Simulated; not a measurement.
# The complex V_Na-V_Cl in NaCl (Fm-3m) at charge 0, part 2 of 2

One charge state (0) of a complex in NaCl (Fm-3m), run in a cell of 54 host atoms with 1 Na and 1 Cl taken out.

Plane-wave PAW DFT, PBEsol; relaxation and single points of a defect supercell.

So far. Step 2 (Relaxation, PBEsol): After 100 cycles the residual stands at 0.062, against 0.053 at cycle 51 and a least value of 0.016. The cap of 100 cycles in the input ended the loop.

### Step 4. Single point on the relaxed structure

Level of this step: plane-wave PAW DFT, PBEsol; single point of a neutral defect supercell on the structure relaxed with PBEsol; PAW set soft_1.

Defect states can disperse in a cell of this size, so the energy is taken again at a 2×2×2 shifted mesh, on the relaxed structure. This run also reports how far each state near the gap is spread, and the spin density at the nuclei.

The sampling is now a 2×2×2 shifted mesh.

q0_M2.point/input.yaml

```yaml
crystal:
  checkpoint: "../q0_M2.relax_smeared.run"
  host: checkpoint
basis:
  ecutwfc: 420
  xc_grid: 2
hamiltonian:
  xc: pbesol
  pseudopotentials: { kind: paw, paw: { folder: soft_1 }, xc_functional: pbe }
kpoints:
  mp_grid: { grid: [2, 2, 2], shift: [0.5, 0.5, 0.5] }
magnetization:
  spin_polarized: true
  initial_magnetization: 2
  spin_locking: { lock_magnetization: hard }
scf:
  occupations: { method: fermi_dirac, width: 0.01 }
  max_iter: 100
output:
  forces: true
  eigenvalues: true
  charged_corrections:
    epsilon: 2.56
    static_epsilon: 6.02
    defect_position: [0.583333, 0.583333, 0.416667]
  eigenstates: { localisation: true }
  populations: true
  efg: {}
  band_densities: [{ bands: [v1, v1] }, { bands: [c1, c1] }]
  write_density: true
  write_potential: true
  volumetric_format: npy
  elf: true
checkpoint:
  read: "../q0_M2.relax_smeared.run"
  write: "../q0_M2.point.run"
  compress: false
  write_wavefunctions: false
  write_every: 100000
```

On the command line:

```bash
$ dft run input.yaml --threads 4 --pin off --max-ram 7536MiB --backend cpu --events-out ev --progress --plain --runs-dir out
```

Numbers of over 12 decimals in the logs are rounded to 6 here.

What it wrote:

```text
[...]
crystal.checkpoint: the structure is that of <dir>, a `relax` run, at its step 4: its result, under pbesol at a charge of 0 e; 52 atoms read, 0 with a starting moment; crystal.structure_sha256 for this input is
[...]
Crystal: 52 atoms, lattice volume = 1186.628 Å³
Basis set: ecut = 420 eV, 23289 PW (Γ), exchange–correlation on 160×160×160 points (8 copies of the dense FFT grid, shifted against one another)
Bands: 261, of which v1, the nominal top of the filled ones, is band 208 counted from 1 (207 counted from 0)
Symmetry: 1 space group operations
[...]
k-points: 4 of 8 (time reversal used)
[...]
Starting moments: Σ|m| = 2 μB on 52 of 52 sites; this step starts from the density that it was given
[...]
SCF iter   1: F=—  HF=-66041.728457 eV  |F-HF|=—  |Δ(HF+E_count)|=         —  Δρ=7.61e-4 (↑3.35e-4 ↓7.61e-4)  dr2=2.51e-2  dr2_m=1.96e-3  M=2.000 μB ∫|m|=2.005 μB  β_m=0.30  ethr=5.84e-6  ⟨swp⟩=11.9  Hψ=14932  notcnv=0
[...]
spin=Collinear: Kerker preconditioning applied to the charge; magnetization (m = ρ↑ − ρ↓) channel mixes plain (no charge-response kernel on spin).
SCF iter   2: F=—  HF=-66041.727402 eV  |F-HF|=—  |Δ(HF+E_count)|=   1.06e-3  Δρ=4.18e-4 (↑2.73e-4 ↓4.18e-4)  dr2=1.22e-2  dr2_m=6.41e-4  M=2.000 μB ∫|m|=2.005 μB  β_m=0.45  ethr=5.84e-6  ⟨swp⟩=2.0  Hψ=2313  notcnv=0
[...]
SCF iter  16: F=-66041.725511 eV  HF=-66041.725511 eV  |F-HF|=1.28e-8  |Δ(HF+E_count)|=   1.99e-9  Δρ=3.31e-7 (↑1.85e-7 ↓3.31e-7)  dr2=1.54e-8  dr2_m=2.19e-10  M=2.000 μB ∫|m|=2.005 μB  ethr=1.02e-11  ⟨swp⟩=7.8  Hψ=10731  notcnv=0
SCF 1 converged in 16 iterations: F = -66041.725511 eV  dr2 = 1.54e-8
[...]
SCF converged after 16 iterations
Stability checked in part: among states of this total moment the steps that led to this state did not find it unstable. No probe was made; neither looks for a lower state of another moment (fixed_total_moment; see scf.lower_state_search)
Magnetization: 2.0000 μB (209.0000 up, 207.0000 down)
Absolute magnetization: 2.0058 μB (∫|ρ↑−ρ↓|, with the PAW one-centre terms)
[...]
Per-site moments (μB) at R_I (Å): [(0.000964702, 1.125232), (0.035352, 1.155221), (0.000921565, 1.153123), [... 49 left out ...]
Free energy (F): -66041.725511 eV
[...]
Internal energy: -66041.716767 eV  (E = F + TS)
E sigma→0 (E₀):  -66041.721139 eV
Entropy (-TS):   -0.008744 eV (-0.168 meV/atom)
Fermi energy:    3.043493 (↑ 5.870094, ↓ 0.789848) eV
[...]
--- Forces (eV/Å), atoms counted from 1 ---
  atom   1  Na    -0.00586661    -0.00365490     0.01614018
  atom   2  Cl     0.00038738     0.00359758    -0.00465031
  [... 6 atoms left out ...]
  atom   9  Na    -0.00541490    -0.00188206     0.00176976
  [... 21 atoms left out ...]
  atom  31  Cl    -0.00252297    -0.00221070     0.01710509
  atom  32  Na    -0.00319777     0.04327043    -0.01150106
  atom  33  Cl     0.00150318    -0.00028349     0.01518173
  atom  34  Na    -0.04828004     0.00419700    -0.00601980
  [... 8 atoms left out ...]
  atom  43  Cl    -0.00232313    -0.00399511     0.01373297
  atom  44  Na     0.04755929    -0.00495089    -0.00758372
  atom  45  Cl    -0.00169056    -0.00498978     0.01342374
  atom  46  Na     0.00627069    -0.04930171    -0.00912314
  [... 4 atoms left out ...]
  atom  51  Na    -0.00150710    -0.00313219    -0.01077131
  [... 1 atom left out ...]
  max |Σ_I F_I| component: 3.13e-6 eV/Å
--- PAW observables at the nuclei: V_zz in 10²¹ V/m², potentials from the cell's mean, atoms counted from 1 ---
  [... 16 lines on atoms farther from the defect left out ...]
  atom   9  Na V_zz =    -0.053510   η = 0.5928   by run symmetry: allowed
            electrostatic potential = -974.873808 V   contact ρ = 5895.025172 e/Å³   contact ρ_s (e/Å³): all electrons +0.004577, valence +0.004523
  [... 42 lines on atoms farther from the defect left out ...]
  atom  31  Cl V_zz =    +2.502653   η = 0.2342   by run symmetry: allowed
[...]
atom  32  Na V_zz =    +0.341630   η = 0.3780   by run symmetry: allowed
[...]
atom  33  Cl V_zz =    +2.510415   η = 0.4093   by run symmetry: allowed
[...]
atom  34  Na V_zz =    +0.344354   η = 0.2667   by run symmetry: allowed
[...]
atom  43  Cl V_zz =    +2.577941   η = 0.2206   by run symmetry: allowed
[...]
atom  44  Na V_zz =    +0.331168   η = 0.3606   by run symmetry: allowed
[...]
atom  45  Cl V_zz =    +2.424331   η = 0.4255   by run symmetry: allowed
[...]
atom  46  Na V_zz =    +0.346149   η = 0.2336   by run symmetry: allowed
[...]
atom  51  Na V_zz =    -0.060492   η = 0.8709   by run symmetry: allowed
[...]
--- Band table (eV; the first three rows and the last of 8) ---
[...]
[... further k-points left out ...]
--- Löwdin populations: 52 sites ---
  site symbol       q [e]    m [muB]
     0     Na      8.3178    -0.0007
     1     Cl      7.6222     0.0408
  [... 6 atoms left out ...]
     8     Na      8.3125     0.0017
  [... 21 atoms left out ...]
    30     Cl      7.5850     0.1103
    31     Na      8.3933     0.1233
    32     Cl      7.5803     0.1169
    33     Na      8.3937     0.1235
  [... 8 atoms left out ...]
    42     Cl      7.5839     0.1119
    43     Na      8.3931     0.1230
    44     Cl      7.5814     0.1153
    45     Na      8.3933     0.1231
  [... 4 atoms left out ...]
    50     Na      8.3128     0.0018
  [... 1 atom left out ...]
  spilling = 0.002764 (of n_electrons = 416.000000)
--- Band densities, each state counted as filled ---
  window                                       electrons  max residual (eV)  cut levels
  bands: [v1, v1]                    1.000000 + 1.000000             1.9e-8           0
  bands: [c1, c1]                    1.000000 + 1.000000             8.0e-5           0
```

Run time: 5.1 min. Hardware: 4 threads of Arm Neoverse V2, shared host; peak memory 5.6 GiB.

Under PBEsol at a 2×2×2 shifted mesh the largest force component on this structure is 0.05 eV/Å.

From eigenstates.tsv, first k-point; energies on the run's zero. The participation number counts the atoms that a state is spread over, of 52; bands count from 0.

```
spin  band  energy (eV)  occupation  participation  largest share on  share
down   200        0.600        1.00           17.6              Cl31   0.09
down   201        0.618        1.00           23.6              Cl29   0.08
down   202        0.647        1.00           22.6              Cl43   0.07
down   203        0.662        1.00           22.2              Cl43   0.08
down   204        0.695        1.00           12.9              Cl49   0.20
down   205        0.786        0.60            8.9              Cl43   0.19
down   206        0.810        0.12           13.8              Cl49   0.18
down   207        0.811        0.10           17.3              Cl33   0.15
down   208        5.817        0.00           25.9              Na28   0.08
down   209        6.777        0.00           27.4              Na28   0.08
down   210        7.407        0.00           48.6              Na34   0.03
  up   203        0.614        1.00           21.1              Cl49   0.09
  up   204        0.632        1.00           24.5              Cl49   0.10
  up   205        0.668        1.00           12.5              Cl43   0.14
  up   206        0.744        1.00           26.3              Cl33   0.06
  up   207        0.746        1.00           26.0              Cl49   0.07
  up   208        5.147        1.00           10.3              Na28   0.16
  up   209        6.434        0.00           47.4              Na28   0.04
  up   210        7.297        0.00           42.2              Na34   0.05
  up   211        7.551        0.00           22.9              Na34   0.09
  up   212        7.663        0.00           34.0              Na28   0.08
  up   213        7.852        0.00           46.0              Na28   0.04
```

Löwdin populations of the atoms near the centre, and their excess over far atoms of the same element, which can also hold differences between inequivalent host sites (the log counts sites from 0):

```
atom  distance from the centre (Å)  electrons  excess
Na46                          3.07      8.393   0.078
Na34                          3.08      8.394   0.078
Na44                          3.08      8.393   0.078
Na32                          3.09      8.393   0.078
Cl33                          3.19      7.580  -0.051
Cl45                          3.19      7.581  -0.050
Cl43                          3.20      7.584  -0.047
Cl31                          3.20      7.585  -0.046
```

The largest moments in the atoms' spheres: Cl33 0.10, Cl49 0.10, Cl45 0.09, Cl43 0.09, Cl31 0.09, Cl18 0.04 μB.

Contact couplings A = (2/3) μ0 ge μB gN μN ρs / (2S h), for each element's most abundant magnetic isotope:

```
atom  isotope  distance from the centre (Å)  contact spin density (e/Å³)  A (MHz)
Na28     23Na                          4.17                        0.680     59.6
Na34     23Na                          3.08                        0.480     42.1
Na32     23Na                          3.09                        0.479     41.9
Na46     23Na                          3.07                        0.477     41.8
Na44     23Na                          3.08                        0.477     41.8
Cl10     35Cl                          5.06                        0.445     14.4
Cl22     35Cl                          5.06                        0.443     14.4
Cl24     35Cl                          5.06                        0.434     14.1
Cl12     35Cl                          5.06                        0.434     14.1
Cl29     35Cl                          4.20                        0.353     11.5
```

Spin density in the ac plane at fractional y = 0.583, through the centre.

Values in units of 1e-2 e/Å³, 13 rows by 16 columns, each cell a mean:
```
0.1 0.1 0.0 0.0 0.0 0.0 0.0 0.1 0.1 0.0 0.0 0.0 0.0 0.0 0.0 0.0
0.1 0.2 0.1 0.0 0.0 0.0 0.1 0.1 0.1 0.0 0.0 0.0 0.1 0.0 0.0 0.0
0.0 0.2 0.3 0.0 0.0 0.0 0.1 0.3 0.1 0.0 0.0 0.0 0.2 0.2 0.0 0.0
0.0 0.0 0.1 0.1 0.1 0.2 0.1 0.1 0.1 0.0 0.0 0.0 0.1 0.1 0.1 0.0
0.0 0.0 0.0 0.2 0.6 1.0 0.9 0.7 0.3 0.1 0.0 0.0 0.0 0.0 0.0 0.0
0.1 0.0 0.0 0.2 0.9 1.8 2.2 1.7 0.9 0.3 0.1 0.1 0.1 0.0 0.0 0.0
0.1 0.2 0.2 0.1 0.6 1.7 2.4 2.2 1.4 0.7 0.2 0.4 1.4 0.6 0.0 0.0
0.1 0.1 0.2 0.1 0.2 0.7 1.7 2.0 1.5 0.8 0.3 0.1 0.8 1.1 0.2 0.0
0.0 0.0 0.0 0.0 0.0 0.1 0.5 1.0 1.0 0.6 0.3 0.1 0.0 0.1 0.1 0.0
0.0 0.0 0.0 0.0 0.0 0.0 0.1 0.2 0.4 0.3 0.2 0.2 0.2 0.0 0.0 0.0
0.0 0.2 0.1 0.0 0.0 0.0 0.2 0.2 0.0 0.1 0.1 0.4 1.6 0.7 0.0 0.0
0.0 0.1 0.3 0.1 0.0 0.0 0.1 0.3 0.1 0.0 0.0 0.1 0.7 0.8 0.1 0.0
0.0 0.0 0.0 0.0 0.0 0.0 0.0 0.1 0.1 0.0 0.0 0.0 0.0 0.1 0.1 0.0
```
Columns run along a (11.9 Å), rows up along c (11.9 Å).

ELF in the ac plane at fractional y = 0.583, through the centre. It is the smooth field of the valence electrons, not physical close to the nuclei.

Ten even steps from '0' (0.01) to '9' (0.98), each cell a mean:
```
000000000000000000000000000000000
122221000001111110000012221000000
367776310003677763000036777630000
368888741003688887410036888874100
047888873000478888730014788887300
003788874000037888740000478887400
210157763002101577730021025777300
121002332002310034320022100343200
000000000000110000000000000000000
111110000011000000000001111100000
367775300025665542000025777631000
368888741015899997300026888874100
047888873000379999720014788887300
004788874000015999851001478887300
210267774002200377641000135676300
221013442001310013310000001233100
000000000000000000000000000000000
111211000001111110000013332000000
367776300003677753100025676520000
368888741003688887410026788863000
047888873000478888730004788886200
003788874000037888730000378887300
210257773002102577730021015777300
221003432001210034420012100344200
```
Columns run along a (11.9 Å), rows up along c (11.9 Å).

ELF of down spins in the ac plane at fractional y = 0.583, through the centre. It is the smooth field of the valence electrons, not physical close to the nuclei.

Ten even steps from '0' (0.00) to '9' (0.87), each cell a mean:
```
000000000000000000000000000000000
122221000001222210000012222100000
378887310003788863100037888631000
379999851003799998410037999984100
158999984001589999830015899998300
004899984000048999840000489998400
210268884002102688740021026887400
231013443003420135420023101344200
000000000000120000000000000000000
122221000000000000000011222100000
378886310000000000000036888741000
379999851000000000000037899985100
158999984000000000000025799998300
004899984000000000000002579998400
210268884003310000000000136787300
231013442002320000000000001233200
000000000000000000000001000000000
122221000001222210000023442100000
478886310003788874100036777630000
379999851003799998510037899974100
158999983001589999830004899997300
004899984000048999840000389998300
310268874002102688740021026887400
231013442002310134420023101354200
```
Columns run along a (11.9 Å), rows up along c (11.9 Å).

From the caveats of place-levels on the PBEsol run of this state at a 2×2×2 shifted mesh, each cut to its opening words:

- charge 0 (2 μB): its alignment with the host at atomic sites is doubtful: the cell is too small to show whether the defect's potential has decayed: take a larger one
- charge 0 (2 μB): its moments are held at its close (magnetization.spin_locking), by a field of 2.254 eV a Bohr magneton, and its energy and levels are of the state that this [...]

### Step 5. What came out

```yaml
charge: 0
total_moment: 2.00 μB, locked in the input
energy_over_the_lowest_state_of_this_charge_uncorrected: 4.57 eV
energy_gained_in_the_first_finished_relaxation_of_this_state_as_set_up: 0.23 eV, from the randomly displaced start
largest_displacement_from_the_ideal_sites: 0.11 Å
atoms_nearest_to_the_centre: Na 3.07, Na 3.08, Na 3.08, Na 3.09, Cl 3.19, Cl 3.19, Cl 3.20, Cl 3.20 Å
states_at_the_filling_edge: filled in part
```

In words: At charge 0 the cell relaxes by 0.23 eV from its start (a figure that depends in part on that start) in its first finished relaxation; after the last one (PBEsol) atoms stand up to 0.11 Å from the ideal sites. place-levels (PBEsol) holds charge 0 at 0 μB (lowest) and 2 μB (4.57 eV over the lowest), and puts (+1/0) at 0.00 eV (with band filling) and (0/−1) at 4.89 eV above the valence top, with a gap of 5.01 eV. Another run of this charge, with another spin or start, lies 4.57 eV lower under PBEsol at a 2×2×2 shifted mesh, so this is not the ground state. The energy fell by 0.231 eV from the randomly displaced start; against the sites as typed, Cl49 ends farthest off, by 0.11 Å, once the mean shift is taken out. Under PBEsol at a 2×2×2 shifted mesh, some levels at the filling edge are filled in part, under a smearing of 0.01 eV. Fixed occupations did not converge here, and a width of 0.01 eV did. Keep in mind: PBEsol makes the gap too small and tends to spread out bound carriers.

[Logs are printed without paths, hosts, clocks, repeated set-up lines and the standing remarks that a program may print on its own settings, such as how far it seeks lower states.]

[Hosts, paths, dates, database ids (printed as entryN), source tags and the programs' standing remarks are cut or masked in the printed files.]

[A defect's name tells the site on which it was built; relaxed atoms can leave that site.]

[For some hosts the program warned that the k-mesh of the response run may be too coarse for force constants and the static dielectric constant; such warnings are not shown here.]
